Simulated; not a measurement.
# Ba_Sn (0) in a 64-atom cell of BaSnF6 (R-3), part 2 of 3

One charge state (0) of a antisite in BaSnF6 (R-3), run in a cell of 64 host atoms with 1 Sn taken out and 1 Ba put in.

Plane-wave PAW DFT, PBEsol and LDA; relaxation and single points of a defect supercell.

So far: The structure; Geometry, PBEsol; Geometry.

## (4) Single point

Level of this step: plane-wave PAW DFT, PBEsol; single point of a neutral defect supercell on the structure relaxed with PBEsol.

Defect states can disperse in a cell of this size, so the energy is taken again at a 2×2×2 shifted mesh, on the relaxed structure. This run also reports how far each state near the gap is spread, and the spin density at the nuclei.

The sampling is now a 2×2×2 shifted mesh.

Contents of q0_M2.point/input.yaml:

```yaml
crystal:
  checkpoint: "../q0_M2.relax_smeared.run"
  host: checkpoint
basis:
  ecutwfc: 420
  xc_grid: 2
hamiltonian:
  xc: pbesol
kpoints:
  mp_grid: { grid: [2, 2, 2], shift: [0.5, 0.5, 0.5] }
magnetization:
  spin_polarized: true
  initial_magnetization: 2
  spin_locking: { lock_magnetization: hard }
scf:
  occupations: { method: fermi_dirac, width: 0.01 }
  max_iter: 100
output:
  forces: true
  eigenvalues: true
  charged_corrections:
    epsilon: [2.44, 2.44, 2.55]
    static_epsilon: [10.54, 10.54, 10.08]
    defect_position: [0.75, 0.75, 0.75]
  eigenstates: { localisation: true }
  populations: true
  efg: {}
  band_densities: [{ bands: [v1, v1] }, { bands: [c1, c1] }]
  write_density: true
  write_potential: true
  volumetric_format: npy
checkpoint:
  read: "../q0_M2.relax_smeared.run"
  write: "../q0_M2.point.run"
  compress: false
  write_wavefunctions: false
  write_every: 100000
```

Started as:

```sh
$ dft run input.yaml --threads 4 --pin off --max-ram 7536MiB --backend cpu --events-out ev --progress --plain --runs-dir out
```

Numbers of over 12 decimals in the logs are rounded to 6 here.

What it wrote:

```text
[...]
crystal.checkpoint: the structure is that of <dir>, a `relax` run, at its step 7: its result, under pbesol at a charge of 0 e; 64 atoms read, 0 with a starting moment; crystal.structure_sha256 for this input is
Sn, Ba: output.efg is read without spin–orbit coupling, which moves field gradients at and beside such atoms by some per cent and up to a factor of two; PAW files take it under magnetization.noncollinear and magnetization.spin_orbit
[...]
Crystal: 64 atoms, lattice volume = 935.830 Å³
Basis set: ecut = 420 eV, 18341 PW (Γ), exchange–correlation on 144×144×144 points (8 copies of the dense FFT grid, shifted against one another)
Bands: 327, of which v1, the nominal top of the filled ones, is band 262 counted from 1 (261 counted from 0)
Symmetry: 1 space group operations
[...]
k-points: 4 of 8 (time reversal used)
[...]
Stability of the state it starts from, as read at its close in the collinear treatment: not read negative (Ritz values of 1 − χ₀K, real part plus size of imaginary part, from 0.98 to 1.1, by its mixing steps under no symmetry); [...]
Starting moments: Σ|m| = 2 μB on 64 of 64 sites; this step starts from the density that it was given
[...]
SCF iter  10: F=-132892.950593 eV  HF=-132892.950593 eV  |F-HF|=1.72e-9  |Δ(HF+E_count)|=   2.17e-8  Δρ=9.56e-7 (↑6.17e-7 ↓9.56e-7)  dr2=1.31e-8  dr2_m=1.79e-9  M=2.000 μB ∫|m|=2.124 μB  ethr=8.33e-12  ⟨swp⟩=7.2  Hψ=14395  notcnv=0
SCF 1 converged in 10 iterations: F = -132892.950593 eV  dr2 = 1.31e-8
[...]
SCF converged after 10 iterations
[...]
Magnetization: 2.0000 μB (263.0000 up, 261.0000 down)
Absolute magnetization: 2.1237 μB (∫|ρ↑−ρ↓|, with the PAW one-centre terms)
[...]
Per-site moments (μB) at R_I (Å): [(-0.00117004, 1.122894), (2.219413690892715e-6, 0.816375), (0.000438232, 0.816431), [... 61 left out ...]
Free energy (F): -132892.950593 eV
[...]
Internal energy: -132892.941170 eV  (E = F + TS)
E sigma→0 (E₀):  -132892.945882 eV
Entropy (-TS):   -0.009423 eV (-0.147 meV/atom)
Fermi energy:    3.805696 (↑ 6.287744, ↓ 3.805696) eV
[...]
--- Forces (eV/Å), atoms counted from 1 ---
  atom   1  Ba    -0.00136926     0.00025071     0.01672148
  atom   2  Sn     0.00066727     0.00002122    -0.00049722
  [... 29 atoms left out ...]
  atom  32  F     -0.00489006    -0.00243103    -0.00248672
  [... 14 atoms left out ...]
  atom  47  F     -0.00469332     0.00225567     0.00338423
  [... 6 atoms left out ...]
  atom  54  F     -0.00048980    -0.00442006     0.00237388
  [... 3 atoms left out ...]
  atom  58  Ba     0.00108022     0.00088528     0.00005221
  atom  59  F      0.00614551     0.00786602     0.01555741
  atom  60  F     -0.00927855    -0.00044959     0.01651098
  atom  61  F     -0.00417475     0.00809550    -0.01656999
  atom  62  F      0.01021394    -0.00070829    -0.01559884
  atom  63  F     -0.00527924    -0.00818242    -0.01541248
  atom  64  F      0.00392633    -0.00807418     0.01584725
  max |Σ_I F_I| component: 2.91e-5 eV/Å
--- PAW observables at the nuclei: V_zz in 10²¹ V/m², potentials from the cell's mean, atoms counted from 1 ---
  [... 62 lines on atoms farther from the defect left out ...]
  atom  32  F  V_zz =   +11.269308   η = 0.2799   by run symmetry: allowed
            electrostatic potential = -738.558162 V   contact ρ = 3110.168097 e/Å³   contact ρ_s (e/Å³): all electrons -0.003499, valence -0.001170
  [... 28 lines on atoms farther from the defect left out ...]
  atom  47  F  V_zz =   +11.267258   η = 0.2799   by run symmetry: allowed
[...]
atom  54  F  V_zz =   +11.268693   η = 0.2793   by run symmetry: allowed
[...]
atom  58  Ba V_zz =   +20.597840   η = 0.0162   by run symmetry: allowed
[...]
atom  59  F  V_zz =   +11.705169   η = 0.3671   by run symmetry: allowed
[...]
atom  60  F  V_zz =   +11.702405   η = 0.3660   by run symmetry: allowed
[...]
atom  61  F  V_zz =   +11.655714   η = 0.3668   by run symmetry: allowed
[...]
atom  62  F  V_zz =   +11.702823   η = 0.3665   by run symmetry: allowed
[...]
atom  63  F  V_zz =   +11.703846   η = 0.3667   by run symmetry: allowed
[...]
atom  64  F  V_zz =   +11.659278   η = 0.3664   by run symmetry: allowed
[...]
--- Band table (eV; the first three rows and the last of 8) ---
[...]
[... further k-points left out ...]
--- Löwdin populations: 64 sites ---
  site symbol       q [e]    m [muB]
     0     Ba      8.1911    -0.0010
     1     Sn     12.0618    -0.0001
  [... 29 atoms left out ...]
    31      F      7.5712     0.0016
  [... 14 atoms left out ...]
    46      F      7.5712     0.0016
  [... 6 atoms left out ...]
    53      F      7.5712     0.0016
  [... 3 atoms left out ...]
    57     Ba      7.9977     0.1929
    58      F      7.5789     0.2629
    59      F      7.5788     0.2629
    60      F      7.5794     0.2621
    61      F      7.5787     0.2630
    62      F      7.5787     0.2630
    63      F      7.5792     0.2624
  spilling = 0.005719 (of n_electrons = 524.000000)
--- Band densities, each state counted as filled ---
  window                                       electrons  max residual (eV)  cut levels
  bands: [v1, v1]                    1.000000 + 1.000000             4.3e-8           2
  bands: [c1, c1]                    1.000000 + 1.000000             1.1e-4           0
```

Elapsed: 3.9 min, on 4 threads of Arm Neoverse V2, shared host; peak memory 5.9 GiB; 15 min of CPU time.

Under PBEsol at a 2×2×2 shifted mesh the largest force component on this structure is 0.02 eV/Å.

From eigenstates.tsv, first k-point; energies on the run's zero. The participation number counts the atoms that a state is spread over, of 64; bands count from 0.

```tsv
spin	band	energy (eV)	occupation	participation	largest share on	share
down	254	3.409	1.00	14.6	F63	0.13
down	255	3.409	1.00	14.7	F64	0.14
down	256	3.465	1.00	14.1	F63	0.13
down	257	3.466	1.00	14.5	F64	0.15
down	258	3.488	1.00	12.2	F61	0.12
down	259	3.505	1.00	11.8	F61	0.12
down	260	3.824	0.13	7.8	F61	0.22
down	261	3.825	0.13	7.8	F60	0.18
down	262	4.160	0.00	9.0	F64	0.13
down	263	9.204	0.00	44.5	Sn26	0.04
down	264	9.544	0.00	20.0	Sn26	0.13
up	257	3.302	1.00	23.8	F64	0.08
up	258	3.312	1.00	17.3	F61	0.10
up	259	3.341	1.00	20.6	F59	0.08
up	260	3.394	1.00	18.2	F61	0.10
up	261	3.394	1.00	18.2	F59	0.12
up	262	3.514	1.00	12.8	Ba58	0.11
up	263	9.197	0.00	44.5	Sn26	0.04
up	264	9.537	0.00	20.2	Sn26	0.13
up	265	9.538	0.00	20.3	Sn42	0.15
up	266	9.607	0.00	12.4	Sn2	0.22
up	267	9.754	0.00	19.8	Sn34	0.16
```

Valence electrons by atom (Löwdin), nearest atoms first, with the excess over far atoms of the same element, which can also hold differences between inequivalent host sites (the log counts sites from 0):

```tsv
atom	distance from the centre (Å)	electrons	excess
Ba58	0.00	7.998	-
F60	2.36	7.579	0.014
F59	2.36	7.579	0.014
F61	2.37	7.579	0.014
F64	2.37	7.579	0.014
F63	2.37	7.579	0.014
F62	2.37	7.579	0.014
F54	3.56	7.571	0.006
```

The largest moments in the atoms' spheres: F63 0.26, F62 0.26, F60 0.26, F59 0.26, F64 0.26, F61 0.26 μB.

Isotropic hyperfine couplings from the contact spin densities (Fermi contact term with core polarisation, no dipolar part), the largest:

```tsv
atom	isotope	distance from the centre (Å)	contact spin density (e/Å³)	A (MHz)
Ba58	137Ba	0.00	-0.587	-21.7
F63	19F	2.37	0.0618	19.3
F59	19F	2.36	0.0617	19.2
F62	19F	2.37	0.0617	19.2
F60	19F	2.36	0.0616	19.2
F64	19F	2.37	0.0616	19.2
F61	19F	2.37	0.0615	19.2
Sn34	119Sn	6.51	-0.0936	11.6
Sn10	119Sn	6.51	-0.0935	11.6
Sn18	119Sn	6.51	-0.0927	11.5
```

Spin density in the ac plane at fractional y = 0.750, through the centre, with atoms of Sn and F and Ba within 0.45 Å of it.

Ten even steps from '_' (0.00 e/Å³) to '@' (0.45 e/Å³), each cell a mean:
```
..____________________________________________________..
==________________________________________________..::@@
::________________________________________________==@@==
__________________________________________________..--__
____________________________________________..__________
________________________________________________________
______________________________________..________________
________________________________________..______________
______________________________==**..____________________
__________________________..%%##++..____________________
__________________________..==::________________________
________________________________________________________
________________________________________________________
________________________________________________________
________________________________________________________
________________________________________________________
________________________________________________________
________________________________________________________
________________________________________________________
________________________________________________________
________________________________________________________
________________________________________________________
________________________________________________________
________________________________________________________
```
Columns run along a (9.9 Å), rows up along c (9.9 Å). Atoms in or near the plane, at fractional coordinates: Sn at (0.25, 0.25), F at (0.42, 0.36), F at (0.08, 0.14), Sn at (0.25, 0.75), F at (0.42, 0.86), F at (0.08, 0.64), Sn at (0.75, 0.25), F at (0.92, 0.37), F at (0.58, 0.13), Ba at (0.75, 0.75), F at (0.95, 0.90), F at (0.55, 0.60).

Electrostatic potential energy in the ac plane at fractional y = 0.750, through the centre, with atoms of Sn and F and Ba within 0.45 Å of it. With pseudopotentials it is smooth inside the atoms' cores, unlike the true potential.

Ten even steps from '0' (-31 eV) to '9' (12 eV), each cell a mean:
```
8999999999999999999999999976
3999999999975799999999999500
4999998888610399999887788300
8999875556511599998643367644
9998746864667999986200026899
9998569994689999974000016899
9988569974799999974000026899
9534645546899997886211258999
7101776678999930278656789999
8325998999999700079888999999
9989999999999832599999999999
9999999999999999999999999999
9999999999999999999999999999
9999999999987999999999999758
9999988888621599999888886104
9999875556512699998755565116
9998746864667999987468646779
9998569994689999985699946899
9988569974799999985699747999
9645645546899996346455468999
8202776678999981017766789999
9536998999999983259989999999
9999999999999999899999999999
9999999999999999999999999999
```
Columns run along a (9.9 Å; values clipped at the 3rd and 97th percentile), rows up along c (9.9 Å). Atoms in or near the plane, at fractional coordinates: Sn at (0.25, 0.25), F at (0.42, 0.36), F at (0.08, 0.14), Sn at (0.25, 0.75), F at (0.42, 0.86), F at (0.08, 0.64), Sn at (0.75, 0.25), F at (0.92, 0.37), F at (0.58, 0.13), Ba at (0.75, 0.75), F at (0.95, 0.90), F at (0.55, 0.60).

Valence density in the ac plane at fractional y = 0.750, through the centre, with atoms of Sn and F and Ba within 0.45 Å of it. It is the smooth field of the valence electrons, not physical close to the nuclei.

Ten steps, logarithmic in the rise over the least value, from '_' (0 e/Å³) to '@' (13 e/Å³), each cell a mean:
```
--..__________________..::..____________________..::==++
**--______......__..::==++==::__________________::++%%%%
**::______........::++##%%**--..______....::::..--**%%@@
--..____..::--==----++##%%**::______..--======----==****
..______::==####**========--..____..--==++==++==--::::::
____....--**@@@@%%++::::..________..==++==--==++--..____
..::------**%%@@##==..________....::==++====++==::______
--++**++====++**==::..____..--====----==++++==--..______
==##%%##==::::::::..____..--**%%##==::::----::..______..
==**##++::..........____..==%%@@%%==........__________..
::----::..______________..--**##++--..__________________
__________________________..::--::..____________________
______________________........____________________..::..
::________......__..::====--..________......__..--++++==
::______..........::==####++::______..........::++##%%**
::______..::--==----++####++::______..::--==----++####++
..______::==####**========::..______::==####**========::
______..--**@@@@%%++::::..________..--**@@@@%%++::::..__
..::------**%%@@##==..________::------**%%@@##==..______
::++**++====++**==::..______::++**++====++++==::..______
--**##**==::::::::..______..==##%%##==::::::::..______..
--++**++::..........______..--**##++--..........______..
..::--::..______..__________::----::..____....__________
....________________________________________________....
```
Columns run along a (9.9 Å), rows up along c (9.9 Å). Atoms in or near the plane, at fractional coordinates: Sn at (0.25, 0.25), F at (0.42, 0.36), F at (0.08, 0.14), Sn at (0.25, 0.75), F at (0.42, 0.86), F at (0.08, 0.64), Sn at (0.75, 0.25), F at (0.92, 0.37), F at (0.58, 0.13), Ba at (0.75, 0.75), F at (0.95, 0.90), F at (0.55, 0.60).

(Continued in part 3 of 3.)

[Logs are printed without paths, hosts, clocks, repeated set-up lines and the standing remarks that a program may print on its own settings, such as how far it seeks lower states.]

[Hosts, paths, dates, database ids (printed as entryN), source tags and the programs' standing remarks are cut or masked in the printed files.]

[A defect's name tells the site on which it was built; relaxed atoms can leave that site.]

[For some hosts the program warned that the k-mesh of the response run may be too coarse for force constants and the static dielectric constant; such warnings are not shown here.]
